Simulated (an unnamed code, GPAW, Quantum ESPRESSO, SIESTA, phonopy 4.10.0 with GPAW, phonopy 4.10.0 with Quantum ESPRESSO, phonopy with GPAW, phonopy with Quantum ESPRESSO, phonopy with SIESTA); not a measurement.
# Pt (Fm-3m): bases and programs for finite displacements

Wanted: supercells of Pt (Fm-3m) of one size, with several sources of forces.

Program: Quantum ESPRESSO 7.5. Level of theory: DFT LDA, scalar-relativistic, plane waves, JTH PAW pseudopotentials (first level). Results are calculated unless marked as measured.

## 1. The starting structure

It takes space group Fm-3m (No. 225, cubic). Conventional cell: a = 3.922 Å, b = 3.922 Å, c = 3.922 Å, α = 90.00°, β = 90.00°, γ = 90.00°. Nearest to Pt lie 12 Pt at 2.77 Å.

## 2. A probe with smearing

A cheap run with smearing and empty bands tells whether the crystal has a gap, which sets the smearing width and the k meshes later on.

This step: DFT LDA, scalar-relativistic, plane waves, PAW; PAW set soft_1 (unnamed code).

Input file input.yaml:

```yaml
crystal:
  lattice:
    - [0.0, 1.9609, 1.9609]
    - [1.9609, 0.0, 1.9609]
    - [1.9609, 1.9609, 0.0]
  atoms:
    - { symbol: Pt, position: [0.0, 0.0, 0.0] }
kpoints:
  mp_grid: { grid: [8, 8, 8] }
hamiltonian:
  xc: lda
  pseudopotentials: { kind: paw, paw: { folder: soft_1 }, xc_functional: pbe }
scf:
  occupations: { method: gaussian, width: 0.1 }
output:
  forces: true
  stress: true
  eigenvalues: true
```

Started as:

```sh
dft run input.yaml --threads 4 --pin off --max-ram 9216MiB --backend cpu --events-out ev --progress --plain --runs-dir out
```

Numbers of over 12 decimals in the logs are rounded to 6 here.

The log of the run:

```text
Engine: dft, x86_64-unknown-linux-gnu
Pseudopotentials: kind: paw
Pseudopotential: Pt, paw, valence charge 18, recommended cutoff 420 eV (normal), soft_1/Pt.paw
Functional definition: SPW92
  exchange = slater_x
  correlation = pw_c
Crystal: 1 atoms, lattice volume = 15.080 Å³
Basis set: ecut = 420 eV, 283 PW (Γ)
Bands: 13, of which v1, the nominal top of the filled ones, is band 9 counted from 1 (8 counted from 0)
Symmetry: 48 space group operations
Space group: Fm-3m (ITA 225), of the structure as read, at distance tolerance 2.5e-5 Å
k-points: 29 of 512
Non-local potential: Pt, projectors of the file, l = 0: 3, l = 1: 2, l = 2: 2, l = 3: 1
PAW form: soft (Blöchl's): semilocal exchange-correlation on the pseudo side does not see the compensation charge
PAW frozen core: Pt, regenerated for the run's functional, and the local potential with it (the file was generated under x = pbe(κ = 0.804, μ = 0.219515), c = pbe(β = 0.066725))
[...]
E_aug_tail   = 0.001091  (compensation charges beyond the density's cutoff)
  E_ewald      = -2727.141345
  E_core_change = 0.463908  (= ΣΔE_core)
  E_smearing   = -0.008893  (= −TS)
  E_closure    = 0.000000  (closes the sum)
  Σ components = -12246.262548   (vs F -12246.262548, Δ=0.00e0)
--- Forces (eV/Å), atoms counted from 1 ---
  atom   1  Pt    -0.00000000     0.00000000     0.00000000
  max |Σ_I F_I| component: 9.86e-32 eV/Å
--- Stress (GPa, compression-positive) ---
       -6.859091       0.000000      -0.000000
        0.000000      -6.859091       0.000000
       -0.000000      -0.000000      -6.859091
  P = ⅓ Tr σ = -6.8591 GPa (-68.591 kbar)
--- Band table (eV; the first three rows and the last of 29) ---
  k-point 0: bands = [... 5 lower, 19.1846, 19.1846, 19.1846, 21.3720, 21.3720, 37.6925, 42.5681, 42.5681]
  k-point 1: bands = [... 5 lower, 18.9444, 19.4057, 19.4057, 21.2710, 21.2710, 38.5749, 40.1347, 43.4934]
  k-point 2: bands = [... 5 lower, 18.8423, 19.5661, 19.5661, 21.5470, 21.5470, 36.2990, 39.4089, 45.5481]
  k-point 28: bands = [... 5 lower, 18.4295, 18.4295, 20.9932, 23.4949, 30.0210, 31.2718, 31.2718, 35.0856]
[key lines of the parts left out:]
SCF converged after 6 iterations
Free energy (F): -12246.262548 eV
Fermi energy:    22.968227 eV
```

Elapsed: 0.41 s, on 4 threads of Intel Xeon Platinum 8375C at 2.90GHz (Ice Lake), shared host; peak memory 0.28 GiB.

Worked out from the results:

| Property | Result |
| --- | --- |
| pressure | -6.859 GPa |
| volume per atom | 15.08 Å³ |
| gap on the k-mesh | 0 eV |

No gap opens on this mesh, so smearing is kept; the start stands at -6.9 GPa.

## 3. Relaxing the cell, Quantum ESPRESSO LDA

A level has its own equilibrium cell, which is sought here; levels that aren't relaxed below take the first one's cell. Plane waves with JTH PAW potentials: the basis doesn't move with the atoms and converges with the cutoff.

This step: DFT LDA, scalar-relativistic, plane waves, JTH PAW pseudopotentials (Quantum ESPRESSO 7.5).

Input file relax.py:

```python
import os
import numpy as np
from ase.io import read, write
from ase.calculators.espresso import Espresso, EspressoProfile
from ase.constraints import FixSymmetry
from ase.optimize import BFGS
from ase.filters import FrechetCellFilter

def calculator(label):
    return Espresso(profile=EspressoProfile(command='mpirun -n 4 pw.x -nk 4', pseudo_dir=os.path.abspath('pseudo')), directory=label,
                    pseudopotentials={'Pt': 'Pt.upf'}, kpts=(18, 18, 18),
                    input_data=dict(ecutwfc=54.0, ecutrho=270.0, occupations='smearing', smearing='fd', degauss=0.00735, conv_thr=1e-10,
                                    mixing_beta=0.7, electron_maxstep=200, tprnfor=True, tstress=True))

atoms = read('POSCAR')
atoms.set_constraint(FixSymmetry(atoms, symprec=1e-3))
atoms.calc = calculator('relax')
opt = BFGS(FrechetCellFilter(atoms), trajectory='relax.traj')
if not opt.run(fmax=0.002, steps=80):
    raise RuntimeError('relaxation not converged')
print('cell', atoms.cell.cellpar().round(4), 'volume per atom', round(atoms.get_volume() / len(atoms), 4))
```

Input file POSCAR:

```
Pt
 1.0000000000000000
     0.0000000000000000    1.9609000000000001    1.9609000000000001
     1.9609000000000001    0.0000000000000000    1.9609000000000001
     1.9609000000000001    1.9609000000000001    0.0000000000000000
 Pt 
   1
Direct
  0.0000000000000000  0.0000000000000000 -0.0000000000000000
```

Started as:

```sh
python relax.py
```

The log of the run:

```text
[clock times left out]
Step          Energy          fmax
BFGS:    0    -9889.652930        0.508329
BFGS:    1    -9889.657373        0.095861
BFGS:    2    -9889.657551        0.002800
BFGS:    3    -9889.657551        0.000014
cell [ 2.7561  2.7561  2.7561 60.     60.     60.    ] volume per atom 14.8045
```

Step by step:

```
step  energy less that of the first step (eV)  volume (Å³)
   1                                   0.0000        15.08
   2                                  -0.0044        14.75
   3                                  -0.0046        14.81
   4                                  -0.0046        14.80
```

```
conventional cell, symmetrised  before  after  change
                         a (Å)   3.922  3.898  -0.6 %
                         b (Å)   3.922  3.898  -0.6 %
                         c (Å)   3.922  3.898  -0.6 %
              volume (Å³/atom)   15.08  14.80  -1.8 %
```

Final coordinates:

```cif
data_structure
_symmetry_space_group_name_H-M 'P 1'
_symmetry_Int_Tables_number 1
_cell_length_a 2.7561
_cell_length_b 2.7561
_cell_length_c 2.7561
_cell_angle_alpha 60.000
_cell_angle_beta 60.000
_cell_angle_gamma 60.000
_cell_volume 14.80
loop_
_atom_site_label
_atom_site_type_symbol
_atom_site_fract_x
_atom_site_fract_y
_atom_site_fract_z
_atom_site_occupancy
Pt1 Pt 0.00000 0.00000 0.00000 1
```

Worked out from the results:

```
volume per atom : 14.80 Å³
```

The cutoff is raised for this step, since the stress converges more slowly than the forces and a low one would shrink the cell.

## 4. Forces on displaced supercells, Quantum ESPRESSO LDA (own cell)

Moving one atom of a 2×2×2 supercell by 0.02 Å and reading all forces gives a row of force constants; symmetry keeps the number of cells small.

Input file forces.py:

```python
import os
import numpy as np
from ase.io import read, write
from ase.calculators.espresso import Espresso, EspressoProfile
from glob import glob

def calculator(label):
    return Espresso(profile=EspressoProfile(command='mpirun -n 4 pw.x -nk 4', pseudo_dir=os.path.abspath('pseudo')), directory=label,
                    pseudopotentials={'Pt': 'Pt.upf'}, kpts=(8, 8, 8),
                    input_data=dict(ecutwfc=40.0, ecutrho=200.0, occupations='smearing', smearing='fd', degauss=0.00735, conv_thr=1e-10,
                                    mixing_beta=0.7, electron_maxstep=200, tprnfor=True, tstress=False))

forces = []
for name in sorted(glob('POSCAR-*')):
    atoms = read(name, format='vasp')
    atoms.calc = calculator(name.replace('POSCAR', 'disp'))
    forces.append(atoms.get_forces())
    print(name, 'energy', round(atoms.get_potential_energy(), 6), 'eV  largest force', round(float(abs(forces[-1]).max()), 5), 'eV/A', flush=True)
np.save('forces.npy', np.array(forces))
```

Input file POSCAR:

```
Pt
 1.0000000000000000
     0.0000000000000000    1.9488922999999994    1.9488922999999998
     1.9488922999999998    0.0000000000000000    1.9488922999999996
     1.9488922999999998    1.9488922999999996    0.0000000000000000
 Pt 
   1
Direct
  0.0000000000000000  0.0000000000000000  0.0000000000000000
```

Input file displace.py:

```python
import phonopy
from phonopy.interface.calculator import read_crystal_structure, write_supercells_with_displacements

cell, info = read_crystal_structure('POSCAR', interface_mode='vasp')
ph = phonopy.Phonopy(cell, supercell_matrix=[2, 2, 2], primitive_matrix='P')
ph.generate_displacements(distance=0.02)
write_supercells_with_displacements('vasp', ph.supercell, ph.supercells_with_displacements)
ph.save('phonopy_disp.yaml')
print(len(ph.supercells_with_displacements), 'displaced supercells of', len(ph.supercell), 'atoms')
```

Started as:

```sh
python displace.py
python forces.py
```

The log of the run:

```text
POSCAR-001 energy -79117.25367 eV  largest force 0.19893 eV/A
```

The largest force component is 0.20 eV/Å. The forces are taken at 40 Ry, well under the cutoff of the relaxation, so they carry a larger basis error.

## 5. Force constants by phonopy, Quantum ESPRESSO LDA (own cell)

Forces over shifts give the constants, symmetry fills in the rest, and the drift of the forces is removed so that the acoustic modes vanish at Γ. Only wavevectors that fit the supercell are exact.

Input file phonons.py:

```python
import numpy as np
import phonopy

ph = phonopy.load('phonopy_disp.yaml', produce_fc=False, is_nac=False)
f = np.load('forces.npy')
ph.forces = f - f.mean(axis=1, keepdims=True)
ph.produce_force_constants()
ph.symmetrize_force_constants()
ph.run_mesh([2, 2, 2], is_gamma_center=True)
for q, w, x in zip(ph.mesh.qpoints, ph.mesh.weights, ph.mesh.frequencies):
    print('q', np.round(q, 4), 'weight', w, 'THz', np.round(x, 3))
ph.run_mesh([15, 15, 15], is_gamma_center=True)
ph.run_thermal_properties(temperatures=[100, 300], cutoff_frequency=0.05)
for t, F, S, C in zip(*ph.thermal_properties.thermal_properties):
    print(f'T {t:.0f} K  F {F:.3f} kJ/mol  S {S:.3f} J/K/mol  Cv {C:.3f} J/K/mol')
```

Started as:

```sh
python phonons.py
```

The log of the run:

```text
q [0. 0. 0.] weight 1 THz [-0.  0.  0.]
q [-0.5  0.   0. ] weight 4 THz [2.917 2.917 6.135]
q [-0.5 -0.5  0. ] weight 3 THz [4.009 4.009 5.996]
T 100 K  F 1.929 kJ/mol  S 13.440 J/K/mol  Cv 18.269 J/K/mol
T 300 K  F -3.507 kJ/mol  S 37.553 J/K/mol  Cv 24.025 J/K/mol
```

Numbers from this step:

```
share of modes beyond 3i cm⁻¹ on the dense interpolated mesh       : 0
lowest frequency on the path                                       : 0 cm⁻¹
lowest mode on the q mesh (acoustic ones at the zone centre apart) : 97.3 cm⁻¹
```

Frequencies (cm⁻¹) at each irreducible wavevector; negative means imaginary. Frequencies by wavevector:

```
q (fractions)  star  mode 1  mode 2  mode 3
        0 0 0     1       0       0       0
     -0.5 0 0     4    97.3    97.3   204.7
  -0.5 -0.5 0     3   133.7   133.7     200
```

Phonopy, no LO-TO term. Phonon branches along the path, in cm⁻¹:

```
    point  branch 1  branch 2  branch 3
        Γ         0         0         0
  halfway        97        97       143
        X       134       134       200
  halfway       131       143       196
        U       124       162       185
jump to K       124       162       185
  halfway        75       110       155
        Γ         0         0         0
  halfway        69        69       145
        L        97        97       205
  halfway       112       139       192
        W       135       171       171
  halfway       135       146       192
        X       134       134       200
```

The phonon branches as a text plot (rows in cm⁻¹):

```
    200 |           ****                        *****          **
    192 |          *    *                      *     **      **
    183 |         *      *                             **   *
    175 |        *        *****               *          ***
    166 |                 ***  *             *          ** *
    158 |       *        *   *  *                      *    *
    149 |               *                                    *
    141 |      *       *      *  *          *         *       **
    132 |          ******                            *   ********
    124 |     *   *      *     *           *           **
    115 |        *        ***     *                 * *
    107 |       *            *  *                  * *
     98 |    * *              *           *     *****
     90 |                        * *           *
     81 |   * *                *         *   **
     72 |    *                  * *         *
     64 |                        *  *
     55 |  **                     **    *  *
     47 |                                 *
     38 |  *                       **    *
     30 | *                         ***
     21 | *                          ** *
     13 |                            **
      4 |*                             *
         Γ           X  U|K            Γ         L        W     X
```

The lowest mode on the 2×2×2 mesh, acoustic ones at Γ apart, lies at 97 cm⁻¹.

## 6. Relaxing the cell, GPAW LDA

A level has its own equilibrium cell, which is sought here; levels that aren't relaxed below take the first one's cell. Plane waves don't move with the atoms and converge with the cutoff; the PAW setups add fixed atomic parts.

This step: DFT LDA, scalar-relativistic, plane waves, GPAW PAW setups (GPAW 26.7.0).

Input file relax.py:

```python
import os
import numpy as np
from ase.io import read, write
from gpaw import GPAW, PW, FermiDirac
from ase.constraints import FixSymmetry
from ase.optimize import BFGS
from ase.filters import FrechetCellFilter

def calculator(label):
    return GPAW(mode=PW(650), xc='LDA', kpts={'size': (18, 18, 18), 'gamma': True}, occupations=FermiDirac(0.1),
                convergence={'forces': 1e-4, 'density': 1e-7}, maxiter=200, txt=label + '.txt')

atoms = read('POSCAR')
atoms.set_constraint(FixSymmetry(atoms, symprec=1e-3))
atoms.calc = calculator('relax')
opt = BFGS(FrechetCellFilter(atoms), trajectory='relax.traj')
if not opt.run(fmax=0.002, steps=80):
    raise RuntimeError('relaxation not converged')
print('cell', atoms.cell.cellpar().round(4), 'volume per atom', round(atoms.get_volume() / len(atoms), 4))
```

POSCAR is that of step 4.

Started as:

```sh
mpirun -n 4 gpaw python relax.py
```

The log of the run:

```text
[clock times left out]
Step          Energy          fmax
BFGS:    0       -7.932935        0.155996
BFGS:    1       -7.933339        0.027098
BFGS:    2       -7.933355        0.000265
cell [ 2.7509  2.7509  2.7509 60.     60.     60.    ] volume per atom 14.7204
cell [ 2.7509  2.7509  2.7509 60.     60.     60.    ] volume per atom 14.7204
cell [ 2.7509  2.7509  2.7509 60.     60.     60.    ] volume per atom 14.7204
cell [ 2.7509  2.7509  2.7509 60.     60.     60.    ] volume per atom 14.7204
```

The steps of the relaxation:

```
step  energy less that of the first step (eV)  volume (Å³)
   1                                   0.0000        14.80
   2                                  -0.0004        14.71
   3                                  -0.0004        14.72
```

```
conventional cell, symmetrised  before  after  change
                         a (Å)   3.898  3.890  -0.2 %
                         b (Å)   3.898  3.890  -0.2 %
                         c (Å)   3.898  3.890  -0.2 %
              volume (Å³/atom)   14.80  14.72  -0.6 %
```

The relaxed structure:

```
Pt
1.0
     0.00000    1.94520    1.94520
     1.94520    0.00000    1.94520
     1.94520    1.94520    0.00000
Pt
1
Cartesian
  0.0000 0.0000 0.0000
```

Worked out from the results:

| Quantity | Value |
| --- | --- |
| volume per atom | 14.72 Å³ |

Its volume is 0.6 % below that of the first level. The cutoff is raised for this step, since the stress converges more slowly than the forces and a low one would shrink the cell.

## 7. Displaced cells, GPAW LDA (own cell)

Input file forces.py:

```python
import os
import numpy as np
from ase.io import read, write
from gpaw import GPAW, PW, FermiDirac
from glob import glob
from ase.parallel import parprint, world

def calculator(label):
    return GPAW(mode=PW(600), xc='LDA', kpts={'size': (8, 8, 8), 'gamma': True}, occupations=FermiDirac(0.1),
                convergence={'forces': 1e-4, 'density': 1e-7}, maxiter=200, txt=label + '.txt')

forces = []
for name in sorted(glob('POSCAR-*')):
    atoms = read(name, format='vasp')
    atoms.calc = calculator(name.replace('POSCAR', 'disp'))
    forces.append(atoms.get_forces())
    parprint(name, 'energy', round(atoms.get_potential_energy(), 6), 'eV  largest force', round(float(abs(forces[-1]).max()), 5), 'eV/A', flush=True)
if world.rank == 0:
    np.save('forces.npy', np.array(forces))
```

Input file POSCAR:

```
Pt
 1.0000000000000000
     0.0000000000000000    1.9451955000000014    1.9451955000000010
     1.9451955000000010    0.0000000000000000    1.9451955000000010
     1.9451955000000010    1.9451955000000012    0.0000000000000000
 Pt 
   1
Direct
  0.0000000000000000  0.0000000000000000 -0.0000000000000000
```

displace.py is that of step 4.

Started as:

```sh
python displace.py
mpirun -n 4 gpaw python forces.py
```

The log of the run:

```text
POSCAR-001 energy -63.255601 eV  largest force 0.19214 eV/A
```

Numbers from this step:

| Quantity | Value |
| --- | --- |
| net force left over, by displaced cell | 0 eV/Å |

The largest force component is 0.19 eV/Å.

## 8. From forces to phonons, GPAW LDA (own cell)

phonons.py is that of step 5.

Started as:

```sh
python phonons.py
```

The log of the run:

```text
q [0. 0. 0.] weight 1 THz [-0.  0.  0.]
q [-0.5  0.   0. ] weight 4 THz [2.889 2.889 6.009]
q [-0.5 -0.5  0. ] weight 3 THz [3.954 3.954 5.874]
T 100 K  F 1.877 kJ/mol  S 13.718 J/K/mol  Cv 18.444 J/K/mol
T 300 K  F -3.628 kJ/mol  S 37.928 J/K/mol  Cv 24.055 J/K/mol
```

Numbers from this step:

```
lowest mode on the q mesh (acoustic ones at the zone centre apart) : 96.36 cm⁻¹
```

Frequencies (cm⁻¹) at each irreducible wavevector; negative means imaginary. Frequencies by wavevector:

```
q (fractions)  star  mode 1  mode 2  mode 3
        0 0 0     1       0       0       0
     -0.5 0 0     4   96.36   96.36   200.4
  -0.5 -0.5 0     3   131.9   131.9   195.9
```

Phonopy, no LO-TO term. Phonon branches along the path, in cm⁻¹:

```
    point  branch 1  branch 2  branch 3
        Γ         0         0         0
  halfway        96        96       140
        X       132       132       196
  halfway       129       141       192
        U       122       159       181
jump to K       122       159       181
  halfway        74       109       152
        Γ         0         0         0
  halfway        68        68       142
        L        96        96       200
  halfway       111       137       188
        W       134       168       168
  halfway       133       144       188
        X       132       132       196
```

The phonon branches as a text plot (rows in cm⁻¹):

```
    196 |           ****                        *****          **
    188 |          *    *                      *     **      **
    180 |         *      *                             **   *
    171 |        *        *****               *          ***
    163 |                 ***  *             *          ** *
    154 |       *        *   *  *                      *    *
    146 |               *                                    *
    138 |      *      **      *  *          *         *       **
    129 |          ******                            *   ********
    121 |     *   *      *     *           *           **
    113 |        *        ***   * *                 * *
    104 |       *            *                     ***
     96 |    * *              *  *        *     ****
     88 |                      *   *           *
     79 |   * *                          *   **
     71 |    *                  * *         *
     63 |                        *  *      *
     54 |  **                     **    *
     46 |                                 *
     38 |  *                       **    *
     29 | *                         ***
     21 | *                          ** *
     13 |                            **
      4 |*                             *
         Γ           X  U|K            Γ         L        W     X
```

The highest mode goes from 205 cm⁻¹ in the first level to 200 cm⁻¹, in a cell 0.6 % smaller.

(Continued in part 2 of 2.)

[Host names and launcher messages were left out of these logs when they were recorded.]

[Logs are printed without paths, hosts, clocks, repeated set-up lines and the standing remarks that a program may print on its own settings, such as how far it seeks lower states.]

[Hosts, paths, dates, database ids (printed as entryN), source tags and the programs' standing remarks are cut or masked in the printed files.]
